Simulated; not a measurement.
# Angle-resolved view of monolayer SrPb2N2, part 2 of 4

Wanted: the bands by layer, the work function or ionisation potential, and valence spectra of monolayer SrPb2N2.

DFT, PBEsol, plane-wave PAW, default files, scalar-relativistic (the session's first sound run).

So far, gap on the k-mesh (eV): step 3 (relaxing the atoms) 1.65.

## (4) Bands by layer

The main run: bands along the zone's path, the projected DOS and the planar potential.

input.yaml

```yaml
crystal:
  lattice:
    - [3.5088868332, 0.0, 0.0]
    - [-1.7544434166, 3.0387851366, 0.0]
    - [0.0, 0.0, 20.807360457]
  atoms:
    - { symbol: Pb, position: [0.3333333333, 0.6666666667, 0.6383018325] }
    - { symbol: "N", position: [0.6666666667, 0.3333333333, 0.5768614516] }
    - { symbol: Sr, position: [0.0, 0.0, 0.5] }
    - { symbol: "N", position: [0.3333333333, 0.6666666667, 0.4231385484] }
    - { symbol: Pb, position: [0.6666666667, 0.3333333333, 0.3616981675] }
kpoints:
  mp_grid: { grid: [12, 12, 1] }
scf:
  occupations: { method: fermi_dirac, width: 0.02 }
  n_extra_bands: 8
hamiltonian:
  xc: pbesol
  pseudopotentials: { kind: paw }
output:
  forces: true
  write_potential: true
  volumetric_format: []
  efg: { contact_densities: true }
  dos:
    projected: true
    de: 0.05
    e_range: [-30, 12]
    method: { smearing: { sigma: 0.12, scheme: gaussian } }
  eigenstates:
    kpoints:
      - [0.33333333, 0.33333333, 0.0]
      - [0.31666667, 0.31666667, 0.0]
      - [0.3, 0.3, 0.0]
      - [0.28333333, 0.28333333, 0.0]
      - [0.26666667, 0.26666667, 0.0]
      - [0.25, 0.25, 0.0]
      # [... 40 more points ...]
      - [0.36666667, 0.26666667, 0.0]
      - [0.35, 0.3, 0.0]
    e_range: [-8.0, 6.0]
    unfold:
      supercell_matrix: [[1, 0, 0], [0, 1, 0], [0, 0, 1]]
      layers:
        axis: 3
        edges: [0.16821, 0.449864, 0.460722, 0.539278, 0.550136, 0.83179]
```

Started as:

```
> dft run input.yaml --threads 2 --pin off --max-ram 4096MiB --backend cpu --events-out ev --progress --plain --runs-dir out
```

Numbers of over 12 decimals in the logs are rounded to 6 here.

What it wrote:

```text
[...]
Sr, Pb: output.efg is read without spin–orbit coupling, which moves field gradients at and beside such atoms by some per cent and up to a factor of two; PAW files take it under magnetization.noncollinear and magnetization.spin_orbit
[...]
Crystal: 5 atoms, lattice volume = 221.864 Å³
Basis set: ecut = 420 eV, 4299 PW (Γ), exchange–correlation on 48×48×288 points (8 copies of the dense FFT grid, shifted against one another)
Bands: 32, of which v1, the nominal top of the filled ones, is band 24 counted from 1 (23 counted from 0)
Symmetry: 12 space group operations
[...]
k-points: 19 of 144
[...]
SCF iter   1: F=—  HF=-27759.895373 eV  |F-HF|=—  |Δ(HF+E_count)|=         —  Δρ=7.45e-3  dr2=1.94e-1  ethr=1.77e-3  ⟨swp⟩=11.5  Hψ=4193  notcnv=0  defer=1
[...]
SCF iter   7: F=-27759.848191 eV  HF=-27759.848191 eV  |F-HF|=4.48e-8  |Δ(HF+E_count)|=   1.92e-6  Δρ=6.40e-6  dr2=7.90e-8  ethr=2.08e-10  ⟨swp⟩=20.4  Hψ=6832  notcnv=0
SCF 1 converged in 7 iterations: F = -27759.848191 eV  dr2 = 7.90e-8
[...]
NSCF: frozen V_eff on 48 k-points
WARN: The output density's exchange-correlation potential varies sharply where the density is thin. Do not read a vacuum level from v_tot or v_xc, or from such a field of the output density. On a cell that repeats whose density bears no net charge and no dipole along the vacuum's axis use v_es (v_loc + v_h of the components); under efield.dipole_correction with no amplitude use v_es + v_field, which holds any externa [...]
SCF converged after 7 iterations
Free energy (F): -27759.848191 eV
[...]
Internal energy: -27759.848191 eV  (E = F + TS)
E sigma→0 (E₀):  -27759.848191 eV
Fermi energy:    2.515737 eV
[...]
--- Forces (eV/Å), atoms counted from 1 ---
  atom   1  Pb     0.00000000     0.00000000     0.11330778
  atom   2  N     -0.00000000     0.00000000     0.01065854
  atom   3  Sr    -0.00000000     0.00000000     0.00000000
  atom   4  N      0.00000000    -0.00000000    -0.01065854
  atom   5  Pb    -0.00000000     0.00000000    -0.11330778
  max |Σ_I F_I| component: 4.63e-18 eV/Å
--- PAW observables at the nuclei: V_zz in 10²¹ V/m², potentials from the cell's mean, atoms counted from 1 ---
  atom   1  Pb V_zz =   -27.028909   η = 0.0000   by run symmetry: allowed
            electrostatic potential = -17471.008087 V   contact ρ = 16511664.371869 e/Å³
  atom   2  N  V_zz =    -1.423493   η = 0.0000   by run symmetry: allowed
            electrostatic potential = -509.613674 V   contact ρ = 1407.725309 e/Å³
  atom   3  Sr V_zz =    -3.929768   η = 0.0000   by run symmetry: allowed
            electrostatic potential = -5504.788890 V   contact ρ = 400387.155593 e/Å³
  atom   4  N  V_zz =    -1.423493   η = 0.0000   by run symmetry: allowed
            electrostatic potential = -509.613674 V   contact ρ = 1407.725309 e/Å³
  atom   5  Pb V_zz =   -27.028909   η = 0.0000   by run symmetry: allowed
            electrostatic potential = -17471.008087 V   contact ρ = 16511664.371869 e/Å³
--- Band table (eV; the first three rows and the last of 19) ---
  k-point 0: bands = [... 20 lower, 0.7613, 1.3470, 1.3470, 1.6422, 3.2996, 3.9130, 6.0887, 6.5070, ... 4 higher]
  k-point 1: bands = [... 20 lower, 0.7323, 1.0045, 1.2687, 1.6942, 3.7234, 4.0314, 6.2072, 6.5479, ... 4 higher]
  k-point 2: bands = [... 20 lower, 0.6319, 0.9067, 1.0799, 1.5668, 4.2734, 4.6096, 6.1761, 6.6678, ... 4 higher]
  k-point 18: bands = [... 20 lower, -0.2559, -0.2559, 0.9450, 0.9450, 4.3698, 4.6453, 5.5042, 5.5042, ... 4 higher]
```

Run time: 4.9 s. Hardware: 2 threads of AMD EPYC 9R45, shared host; peak memory 0.65 GiB; 8.2 s of CPU time.

This step gave:

| Item | Value |
| --- | --- |
| free energy | -27759.8482 eV |
| Fermi energy | 2.516 eV |
| gap on the k-mesh | 1.605 eV |
| zero of energy | valence-band maximum |
| share of occupied states in no projected shell | 0.0089 of the occupied states in the window |
| ionisation potential, upper face | 4.757 eV |
| upper vacuum level less the lowest empty level (Kohn–Sham affinity) | 3.152 eV |
| ionisation potential, lower face | 4.757 eV |

A(k,E), total over k along the path and E. Zero: valence-band maximum.

Ten even steps from '_' (0.06 eV⁻¹) to '@' (3.86 eV⁻¹), each cell a mean:
```
======**++==--==****++++++++++******++......::----**++==--==
--====****====##@@##**++==++++**%%++::..--======--==++------
..::++**##@@%%##++==++++**++++========++==::..____..::++::..
++++==::::--==::..____........__..==++--::....__..::----++++
--::..::--++++++::______________::====::::::::::::::....::--
++++++==--......====::..__....--==----==--..........--++++++
......____________::====----==--..____..--++++==++++==::....
____________________..::--::..______________..::..__________
____________________________________________________________
________________..................__________________________
......::::--========++##%%##++======--------::::::::::......
++++++++======++##%%%%%%##%%%%%%####****++++--------==++++++
::::::::--==******####++++++**##++======++++******++----::::
****++====++======::..........::==------::::------======++**
----==****++--::..________________::----====------========--
--====::..__________________________..::::------------==----
....____________________________________________________....
____________________________________________________________
____________________________________________________________
____________________________________________________________
____________________________________________________________
------==============----------============--::::::::::------
```
Columns: k along the path (Å⁻¹) from 0 to 2.82; rows upwards: E (eV) from -6.88 to 5.91.

A(k,E), top over k along the path and E. Zero: valence-band maximum.

Values in eV⁻¹, 12 rows by 16 columns, each cell a mean:
```
0.56 0.75 0.85 0.41 0.81 0.56 0.42 0.46 0.78 0.53 0.24 0.49 0.68 0.96 0.73 0.55
0.52 0.79 0.86 0.99 0.58 0.39 0.42 0.40 0.42 0.71 0.68 0.34 0.15 0.19 0.68 0.54
0.75 0.58 0.70 0.75 0.60 0.15 0.09 0.11 0.35 0.71 0.54 0.28 0.25 0.24 0.28 0.72
0.37 0.33 0.16 0.09 0.24 0.65 0.56 0.64 0.48 0.19 0.43 0.65 0.64 0.66 0.59 0.39
0.06 0.06 0.06 0.06 0.07 0.12 0.29 0.19 0.09 0.07 0.08 0.11 0.14 0.10 0.07 0.06
0.17 0.21 0.30 0.40 0.45 0.62 0.89 0.75 0.53 0.42 0.38 0.34 0.34 0.31 0.20 0.17
0.68 0.65 0.68 0.85 1.13 1.28 1.10 1.22 1.19 1.03 0.95 0.90 0.84 0.73 0.72 0.70
0.75 0.79 0.98 0.82 0.55 0.24 0.15 0.18 0.42 0.62 0.56 0.54 0.64 0.74 0.73 0.75
0.63 0.60 0.29 0.15 0.07 0.04 0.04 0.04 0.05 0.15 0.34 0.48 0.45 0.49 0.60 0.62
0.08 0.06 0.05 0.04 0.03 0.03 0.02 0.02 0.03 0.03 0.04 0.05 0.06 0.06 0.06 0.08
0.05 0.05 0.05 0.04 0.04 0.04 0.03 0.03 0.04 0.04 0.04 0.04 0.04 0.04 0.04 0.05
0.43 0.45 0.52 0.55 0.51 0.41 0.37 0.38 0.46 0.52 0.51 0.39 0.33 0.33 0.38 0.42
```
Columns: k along the path (Å⁻¹) from 0 to 2.82; rows upwards: E (eV) from -6.88 to 5.91.

A(k,E), middle over k along the path and E. Zero: valence-band maximum.

Ten even steps from '_' (0.00 eV⁻¹) to '@' (0.82 eV⁻¹), each cell a mean:
```
++====**++--..::++##%%%%%%%%%%++++++--..____....::::::::--++
==**++====++##@@@@##**++====++**++==::..::::........::::++==
....==##%%@@@@##**==============++======::__________..==::..
----::::::::::....______________..--==----::......--++------
..______........__________________....::::==++++++--..____..
__......________....____________......::..................__
____________________..______..__________..::::::::::..______
____________________________________________________________
____________________________________________________________
____________________________________________________________
______....::::::::::::::::::::::::::::::....________________
::::::::--::::::------------------------::::........::::::::
..............::::--++++++++++==::........::::::::::........
------::........::..............::......____........::::----
......::::::....__________________........::................
________________________________________................____
____________________________________________________________
____________________________________________________________
____________________________________________________________
____________________________________________________________
____________________________________________________________
____________________________________________________________
```
Columns: k along the path (Å⁻¹) from 0 to 2.82; rows upwards: E (eV) from -6.88 to 5.91.

Peaks of A(k,E) at the labelled points: for each region the eleven nearest the zero at most, each over 6 % of that point's highest, and the highest may be left out; weight and spread sum the levels within three half widths or 0.3 eV, so near peaks share levels. Peaks of the spectral function, the first 40 of 66 rows:

```csv
point,weight on,E (eV),A (1/eV),weight near the peak,rms spread of levels (eV)
K,total,-3.32,1.834,1,0
K,total,-2.68,1.998,1,0
K,total,-1.96,3.425,2,0
K,total,-0.76,3.315,2,0
K,total,2.72,2.351,2,0.138
K,total,2.9,2.396,2,0.138
K,total,3.8,3.39,2,0
K,total,5.42,3.375,2,0
K,top,-3.32,0.855,0.47,0
K,top,-2.7,0.918,0.471,0
K,top,-1.96,1.319,0.759,0
K,top,-0.76,1.449,0.877,0
K,top,2.74,1.098,0.945,0.138
K,top,2.9,1.125,0.945,0.138
K,top,3.8,1.449,0.856,0
K,top,5.42,1.094,0.643,0
K,middle,-3.32,0.067,0.03,0
K,middle,-2.66,0.108,0.041,0
K,middle,-1.96,0.494,0.302,0
K,middle,-0.76,0.27,0.159,0
K,middle,2.7,0.096,0.06,0.132
K,middle,3.8,0.422,0.25,0
K,middle,5.42,0.983,0.591,0
Γ,total,-1.36,2.295,3,0.218
Γ,total,-0.94,3.87,5,0.4
Γ,total,-0.34,4.119,5,0.352
Γ,total,1.6,1.857,1,0
Γ,total,2.22,1.839,1,0
Γ,total,4.44,2.329,3,0.199
Γ,total,4.8,3.639,3,0.199
Γ,top,-0.94,1.614,2.081,0.384
Γ,top,-0.34,1.861,2.181,0.346
Γ,top,1.6,0.848,0.463,0
Γ,top,2.22,0.835,0.461,0
Γ,top,4.44,0.531,0.688,0.197
Γ,top,4.8,0.847,0.688,0.197
Γ,middle,-1.38,0.562,0.521,0.226
Γ,middle,-0.96,0.431,0.521,0.226
Γ,middle,-0.08,0.227,0.162,0.142
Γ,middle,4.82,0.699,0.478,0.165
```

The DOS has structure finer than the step of the table below, so its rows give means over 1 eV, whole bins alone (the curve runs from -18.3 to 5.50 eV). Peaks (eV: height): total -15.7: 49.6, -6.9: 12.6, -0.7: 7.13, 4.9: 7.40; N 2p -2.6: 2.51, -2.1: 2.38, -1.6: 3.66, -0.7: 4.17; Pb 6p -0.7: 1.67, 3.0: 2.00, 4.3: 1.80, 4.9: 2.47; Pb 6s -6.9: 7.96; N 2s -16.2: 1.17, -12.0: 2.29, -11.4: 1.88, -6.8: 1.57.

Table of DOS by E, zero at the valence-band maximum; means over each step; 7 of 9 lines; values in states/eV/cell:

```csv
E (eV),total,N 2p,Pb 6p,Pb 6s,N 2s,Sr 5p,Pb 5d
-17,0.143,4.6e-4,0.00383,8.3e-4,0.0203,0,0.0639
-16,20.4,0.132,0.127,0.0446,0.433,0,17.9
-15,5.44,0.0620,0.0380,0.0105,0.0461,0,1.69
-14,0.0726,0.00125,0.00341,0.0134,0.0328,0,0.00174
-13,0.538,0.0119,0.0476,0.0854,0.242,0.0627,0.0226
-12,2.74,0.0316,0.309,0.230,1.64,0.294,0.186
-11,0.646,0.00451,0.0695,0.0169,0.436,0.0620,0.0501
-10,0,0,0,0,0,0,0
-9,0,0,0,0,0,0,0
-8,0,7.8e-6,0,2.1e-5,0,0,0
-7,4.00,0.717,0.217,2.49,0.481,0.0310,0.0194
-6,0.00285,4.0e-4,2.1e-4,0.00162,5.7e-4,2.7e-5,0
-5,0,0,0,0,0,0,0
-4,0.00133,7.2e-4,5.1e-4,0,0,0,0
-3,2.29,1.25,0.781,0.0548,0.0460,0.0238,0.0118
-2,3.34,2.24,0.777,0.0493,0.0366,0.0419,0.0253
-1,4.69,3.11,0.911,0.338,0.0124,0.0359,0.0222
0,1.67,1.12,0.313,0.146,0.00627,0.0140,0.00487
1,0.00206,1.3e-5,0.00139,6.8e-5,4.4e-4,0,0
2,1.31,0.360,0.684,0.0446,0.103,0.0103,0.00591
3,2.76,0.717,1.41,0.190,0.123,0.0111,0.0104
4,2.35,0.346,0.874,0.0616,0.0833,0.00600,0.00241
```

Simulated valence spectra by photon energy, shown to 13 eV, since a deeper line would dwarf them at some energies; the 100 % can be that line's tail at the edge; this run's widths, added to any smearing of the DOS itself: Gaussian 0.1 eV, Lorentzian 0.1 eV plus 0.03 an eV of depth. Table of intensity by binding energy, zero at the valence-band maximum; values in % of the maximum within 13 eV:

```csv
binding energy (eV),40.8 eV,100 eV,1486.7 eV,8047.8 eV
-1.0,1.61,1.75,1.25,0.660
-0.5,2.88,3.04,1.61,0.972
0.0,24.2,24.7,5.83,4.94
0.5,82.2,82.7,23.5,23.5
1.0,80.9,81.7,19.5,17.8
1.5,90.2,91.5,18.5,14.3
2.0,60.4,61.1,14.9,11.6
2.5,57.7,57.8,18.6,15.5
3.0,39.7,40.0,14.8,12.5
3.5,5.74,6.04,3.51,2.26
4.0,2.69,3.06,2.75,1.51
4.5,2.17,2.64,2.90,1.58
5.0,2.13,2.74,3.37,1.93
5.5,2.42,3.34,4.35,2.78
6.0,3.53,5.38,7.16,5.43
6.5,12.1,21.4,27.8,25.7
7.0,35.7,61.3,83.2,84.1
7.5,6.27,9.76,13.5,11.4
8.0,3.64,5.21,7.34,4.53
8.5,3.40,4.70,6.67,3.33
9.0,3.66,5.04,7.12,3.14
9.5,4.23,5.93,8.21,3.36
10.0,5.19,7.61,10.1,3.93
10.5,7.05,11.3,13.7,5.11
11.0,13.2,25.4,25.3,8.87
11.5,32.9,73.1,62.8,21.0
12.0,40.6,89.6,79.1,28.2
12.5,29.0,56.9,58.5,22.6
```

Maxima picked by a test of local sharpness, so broad peaks and shoulders can be missing; peaks within 0.45 eV of a curve's cut are left out. Valence peaks, by row:

```csv
photon energy (eV),binding energy (eV),height (% of the maximum within 13 eV),main shell,its share (%)
40.8,15.73,1148,Pb 5d,97.4
40.8,11.98,40.71,Pb 5d,48.13
40.8,6.878,42.44,N 2p,65.3
40.8,2.628,63.78,N 2p,84.55
40.8,2.028,60.8,N 2p,88.77
40.8,1.578,92.12,N 2p,90.89
40.8,1.028,81.16,N 2p,92.03
40.8,0.6784,100,N 2p,90.83
100,15.73,1363,Pb 5d,98.64
100,11.98,89.93,N 2s,71.57
100,6.878,75.23,N 2s,43.29
100,2.628,63.73,N 2p,87.02
100,2.028,61.44,N 2p,90.33
100,1.578,93.24,N 2p,92.34
100,1.028,82.03,N 2p,93.63
100,0.6784,100,N 2p,93.39
1487,15.73,2128,Pb 5d,93.81
1487,12.03,79.21,Pb 5d,44.21
1487,6.878,100,Pb 6s,71.93
1487,2.628,20.97,Pb 6p,58.28
1487,2.078,15.22,Pb 6p,48.61
1487,1.628,19.51,Pb 6p,46.92
1487,0.7284,30.95,Pb 6p,42.88
8048,15.73,823.8,Pb 5d,95.83
8048,12.08,28.38,Pb 5d,48.52
8048,6.878,100,Pb 6s,90.77
8048,2.628,17.79,Pb 6p,77.33
8048,2.078,11.93,Pb 6p,69.78
8048,1.628,15.2,Pb 6p,67.77
8048,0.7284,31.54,Pb 6p,47.35
```

From the valence-band maximum. Table of planar mean, electrostatic potential by z:

```csv
z (Å),"planar mean, electrostatic potential (eV)"
0.0,4.76
0.5,4.76
1.0,4.76
1.5,4.76
2.0,4.76
2.5,4.76
3.0,4.76
3.5,4.76
4.0,4.75
4.5,4.74
5.0,4.68
5.5,4.47
6.0,3.70
6.5,0.895
7.0,-7.73
7.5,-10.7
8.0,-8.75
8.5,-5.00
9.0,-3.63
9.5,-1.15
10.0,-12.0
10.5,-19.0
11.0,-6.28
11.5,-1.24
12.0,-4.76
12.5,-5.99
13.0,-10.1
13.5,-10.3
14.0,-4.51
14.5,2.44
15.0,4.12
15.5,4.58
16.0,4.71
16.5,4.74
17.0,4.75
17.5,4.76
18.0,4.76
18.5,4.76
19.0,4.76
19.5,4.76
20.0,4.76
20.5,4.76
```

[end of part 2 of 4]

[Logs are printed without paths, hosts, clocks, repeated set-up lines and the standing remarks that a program may print on its own settings, such as how far it seeks lower states.]

[Hosts, paths, dates, database ids (printed as entryN), source tags and the programs' standing remarks are cut or masked in the printed files.]

[Maps of the electrostatic potential energy from the program leave out the sawtooth potential of an applied field or a dipole correction, so their vacuum need not be flat; work functions include it.]
